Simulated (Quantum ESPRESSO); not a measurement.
# NaI (Fm-3m): what a setting does to the phonons, part 8 of 8

Wanted: convergence of the phonon frequencies of NaI (Fm-3m).

Quantum ESPRESSO 7.5; DFT LDA, scalar-relativistic, plane waves, PseudoDojo norm-conserving pseudopotentials.

So far. Step 60 (Zone-centre response, tr2_ph 1e-20): The highest optical mode without the LO-TO term lies at 130.6 cm⁻¹, +0.0 from the run before; 24 response iterations. Step 61 (The series together: tr2_ph): The loosest runs are far off; in its optical modes the run next to the reference lies 0.00 cm⁻¹ from it. The relaxed cell has a = 6.262 Å (conventional setting).

## (63) Linear response at Γ, cheapest settings within 5 cm⁻¹

Errors of single settings can add up, so the cheapest choices are run together.

It starts from a fresh copy of the ground state of step 62.

ph.in reads:

```
phonons
 &inputph
    prefix='x',
    outdir='./tmp',
    fildyn='s.dyn',
    tr2_ph=1.0d-12,
    epsil=.true.,
 /
0.000000000000 0.000000000000 0.000000000000
```

Launch:

```console
$ OMP_NUM_THREADS=1 mpirun -n 8 ph.x -nk 4 -in ph.in > ph.out
```

The log of the run:

```text
[banners, grids, parts of the stress and lines that vanish by symmetry left out]
[banner, memory and clock lines left out]
Program PHONON v.7.5

[...]
Exchange-correlation= PW
                           (   1   4   0   0   0   0   0)
[...]
kinetic-energy cut-off    =      31.0000  Ry
     charge density cut-off    =     124.0000  Ry
     convergence threshold     =      1.0E-12
[...]
Exchange-correlation= PW
                           (   1   4   0   0   0   0   0)
[...]
q = (   0.0000000   0.0000000   0.0000000 )
     49 Sym.Ops. (with q -> -q+G )
     G cutoff =  439.8730  (   4789 G-vectors)     FFT grid: ( 30, 30, 30)
     number of k points=     4
[...]
Mode symmetry, O_h (m-3m)  point group:
[...]
Dielectric constant
[...]
End of electric fields calculation
          Dielectric constant in cartesian axis
          (       4.761031598      -0.000000000       0.000000000 )
[...]
Ey  (       -0.00000        1.54885        0.00000 )
      Ez  (        0.00000        0.00000        1.54885 )
           atom    2  I     Mean Z*:       -1.75955
      Ex  (       -1.75955        0.00000        0.00000 )
      Ey  (        0.00000       -1.75955        0.00000 )
      Ez  (        0.00000        0.00000       -1.75955 )
          Effective charges Sum: Mean:       -0.21070
[...]
Effective charges (d Force / dE) in cartesian axis with asr applied:
           atom    1  Na    Mean Z*:        1.65420
[...]
atom    2  I     Mean Z*:       -1.65420
[...]
q = (    0.000000000   0.000000000   0.000000000 )
[...]
freq (    1) =       0.429530 [THz] =      14.327581 [cm-1]
     freq (    2) =       0.429530 [THz] =      14.327581 [cm-1]
     freq (    3) =       0.429530 [THz] =      14.327581 [cm-1]
     freq (    4) =       3.934977 [THz] =     131.256700 [cm-1]
     freq (    5) =       3.934977 [THz] =     131.256700 [cm-1]
     freq (    6) =       3.934977 [THz] =     131.256700 [cm-1]
[...]
Mode symmetry, O_h (m-3m)  point group:
     freq (   1-   3) =         14.3  [cm-1]   --> T_1u G_15  G_4- I
     freq (   4-   6) =        131.3  [cm-1]   --> T_1u G_15  G_4- I
```

It took 4.5 s on 8 MPI ranks of Intel Xeon at 2.70GHz, shared host; 34 s of CPU time.

The highest optical mode without the LO-TO term lies at 131.3 cm⁻¹.

## (64) Self-consistent run for the response, cheapest settings within 1 cm⁻¹

scf.in reads:

```
 &control
    calculation='scf',
    prefix='x',
    outdir='./tmp',
    pseudo_dir='./pseudo',
    tprnfor=.true.,
    tstress=.true.,
 /
 &system
    ibrav=2,
    celldm(1)=11.83403079,
    nat=2,
    ntyp=2,
    ecutwfc=70.0,
    occupations='fixed',
    nbnd=10,
 /
 &electrons
    conv_thr=1.0d-10,
    mixing_beta=0.7,
    electron_maxstep=100,
 /
ATOMIC_SPECIES
 Na     22.9898  Na.upf
 I     126.9045  I.upf
ATOMIC_POSITIONS crystal
 Na     0.000000000   0.000000000   0.000000000
 I      0.500000000   0.500000000   0.500000000
K_POINTS automatic
 4 4 4 0 0 0
```

Launch:

```console
$ OMP_NUM_THREADS=1 mpirun -n 8 pw.x -nk 8 -in scf.in > scf.out
```

The log of the run:

```text
[banners, grids, parts of the stress and lines that vanish by symmetry left out]
[banner, memory and clock lines left out]
Program PWSCF v.7.5

[...]
kinetic-energy cutoff     =      70.0000  Ry
     charge density cutoff     =     280.0000  Ry
     scf convergence threshold =      1.0E-10
[...]
Exchange-correlation= SLA  PW   NOGX NOGC
                           (   1   4   0   0   0   0   0)
[...]
48 Sym. Ops., with inversion, found
[...]
number of k points=     8
[...]
End of self-consistent calculation
[...]
highest occupied, lowest unoccupied level (ev):     2.3840    5.9901
!    total energy              =    -117.44240714 Ry
[...]
convergence has been achieved in   8 iterations
[...]
atom    1 type  1   force =    -0.00000000    0.00000000   -0.00000000
     atom    2 type  2   force =    -0.00000000    0.00000000   -0.00000000
     Total force =     0.000000     Total SCF correction =     0.000000
[...]
total   stress  (Ry/bohr**3)                   (kbar)     P=      -10.45
[...]
XML data file, charge density, pseudopotentials, collected wavefunctions
```

Run time: 2.4 s. Hardware: 8 MPI ranks.

## (65) Linear response at Γ, cheapest settings within 1 cm⁻¹

It starts from a fresh copy of the ground state of step 64.

ph.in is that of step 63.

Launch:

```console
$ OMP_NUM_THREADS=1 mpirun -n 8 ph.x -nk 8 -in ph.in > ph.out
```

The log of the run:

```text
[banners, grids, parts of the stress and lines that vanish by symmetry left out]
[banner, memory and clock lines left out]
Program PHONON v.7.5

[...]
Exchange-correlation= PW
                           (   1   4   0   0   0   0   0)
[...]
kinetic-energy cut-off    =      70.0000  Ry
     charge density cut-off    =     280.0000  Ry
     convergence threshold     =      1.0E-12
[...]
Exchange-correlation= PW
                           (   1   4   0   0   0   0   0)
[...]
q = (   0.0000000   0.0000000   0.0000000 )
     49 Sym.Ops. (with q -> -q+G )
     G cutoff =  993.2617  (  32743 G-vectors)     FFT grid: ( 45, 45, 45)
     number of k points=     8
[...]
Mode symmetry, O_h (m-3m)  point group:
[...]
Dielectric constant
[...]
End of electric fields calculation
          Dielectric constant in cartesian axis
          (       3.916383744       0.000000000       0.000000000 )
[...]
Ey  (       -0.00000        1.17341        0.00000 )
      Ez  (       -0.00000        0.00000        1.17341 )
           atom    2  I     Mean Z*:       -1.30088
      Ex  (       -1.30088        0.00000       -0.00000 )
      Ey  (        0.00000       -1.30088        0.00000 )
      Ez  (       -0.00000        0.00000       -1.30088 )
          Effective charges Sum: Mean:       -0.12747
[...]
Effective charges (d Force / dE) in cartesian axis with asr applied:
           atom    1  Na    Mean Z*:        1.23715
[...]
atom    2  I     Mean Z*:       -1.23715
[...]
q = (    0.000000000   0.000000000   0.000000000 )
[...]
freq (    1) =       0.158093 [THz] =       5.273429 [cm-1]
     freq (    2) =       0.158093 [THz] =       5.273429 [cm-1]
     freq (    3) =       0.158093 [THz] =       5.273429 [cm-1]
     freq (    4) =       3.940290 [THz] =     131.433936 [cm-1]
     freq (    5) =       3.940290 [THz] =     131.433936 [cm-1]
     freq (    6) =       3.940290 [THz] =     131.433936 [cm-1]
[...]
Mode symmetry, O_h (m-3m)  point group:
     freq (   1-   3) =          5.3  [cm-1]   --> T_1u G_15  G_4- I
     freq (   4-   6) =        131.4  [cm-1]   --> T_1u G_15  G_4- I
```

The job ended after 17 s (8 MPI ranks; 2.2 min of CPU time).

The highest optical mode without the LO-TO term lies at 131.4 cm⁻¹, +0.2 from the run before.

## (66) The series together: the cheapest settings

Each setting is the cheapest from which on its series stays within the tolerance of its dearest member. Cheapest settings:

```tsv
tolerance of each series (cm⁻¹)	ecutwfc (Ry)	ecutrho/ecutwfc	k mesh	tr2_ph	conv_thr (Ry)	largest miss against the base (cm⁻¹)	CPU time (s)	CPU time of the base (s)
5	31	4	3x3x3	1.00e-12	1.00e-8	0.65	43.9	776.3
1	70	4	4x4x4	1.00e-12	1.00e-10	0.82	147.9	776.3
```

## (67) What came out

- space group after relaxation: Fm-3m
- volume per atom: 30.7 Å³
- gap on the k-mesh: 3.61 eV
- highest optical zone-centre mode (no LO-TO term): 130.3 cm⁻¹
- highest mode moved by the LO-TO term: 180.0 cm⁻¹
- mean high-frequency dielectric constant: 3.64
- largest Born charge in size (third of the trace): 1.17 e
- mean static dielectric constant: 6.95
- imaginary optical modes at the zone centre (no q mesh in this session): none
- shift between the two tightest values of ecutwfc: 0.26 cm⁻¹
- shift between the two tightest values of k divisions: 0.010 cm⁻¹
- shift between the two tightest values of ecutrho/ecutwfc: 0 cm⁻¹
- shift between the two tightest values of conv_thr: 0.27 cm⁻¹
- shift between the two tightest values of tr2_ph: 0 cm⁻¹
- cheapest settings within 5 cm⁻¹ each: 31 Ry, 3×3×3 k-points, tr2_ph 1e-12

The cheapest settings that hold 1 cm⁻¹ one at a time miss the base run by 0.8 cm⁻¹ when run together (acoustic modes at Γ apart), at 19 % of its CPU time. The cheapest settings that hold 5 cm⁻¹ one at a time miss the base run by 0.7 cm⁻¹ when run together (acoustic modes at Γ apart), at 6 % of its CPU time. The step to the tightest tr2_ph moves no mode (acoustic ones at Γ apart) by more than 0.05 cm⁻¹, and from tr2_ph 1e-12 on these modes hold within 1 cm⁻¹ of the tightest run. Over the series in tr2_ph the highest listed mode runs from -22.0 to 292.2 cm⁻¹. The step to the tightest conv_thr moves no mode (acoustic ones at Γ apart) by more than 0.30 cm⁻¹, and from conv_thr 1e-10 on these modes hold within 1 cm⁻¹ of the tightest run. Over the series in conv_thr the highest listed mode runs from 97.1 to 134.4 cm⁻¹. The step to the tightest ecutrho/ecutwfc moves no mode (acoustic ones at Γ apart) by more than 0.05 cm⁻¹, and from ecutrho/ecutwfc 4 on these modes hold within 1 cm⁻¹ of the tightest run. Over the series in ecutrho/ecutwfc the highest listed mode runs from 130.3 to 130.6 cm⁻¹. The step to the tightest k divisions moves no mode (acoustic ones at Γ apart) by more than 0.05 cm⁻¹, and from k divisions 4 on these modes hold within 1 cm⁻¹ of the tightest run. Over the series in k divisions the highest listed mode runs from 121.8 to 130.6 cm⁻¹ and the CPU time spans a factor of 7.1. The step to the tightest ecutwfc moves no mode (acoustic ones at Γ apart) by more than 0.30 cm⁻¹, and from ecutwfc 70 Ry on these modes hold within 1 cm⁻¹ of the tightest run. Over the series in ecutwfc the highest listed mode runs from 130.3 to 132.7 cm⁻¹ and the CPU time spans a factor of 10. At the LDA level the optical modes of NaI (Fm-3m) at the zone centre (no LO-TO term) lie at 130 cm⁻¹. Along the directions run, the highest mode that the macroscopic field moves lies at 180 cm⁻¹. Lattice motion raises the mean dielectric constant from 3.643 to 6.951. Loose values of tr2_ph turn the lowest mode imaginary, an artefact that vanishes at the tightest setting. The Born charge of I is -1.169 e against a formal charge of -1, somewhat above it. The Lyddane-Sachs-Teller relation holds: (ωLO/ωTO)² is 1.91 and ε₀/ε∞ is 1.91. These are harmonic frequencies at zero temperature: anharmonic shifts and linewidths and thermal expansion are left out. Spin-orbit coupling is left out, which can matter for the heavy elements here.

[Host names and launcher messages were left out of these logs when they were recorded.]

[Logs are printed without paths, hosts, clocks, repeated set-up lines and the standing remarks that a program may print on its own settings, such as how far it seeks lower states.]

[Hosts, paths, dates, database ids (printed as entryN), source tags and the programs' standing remarks are cut or masked in the printed files.]
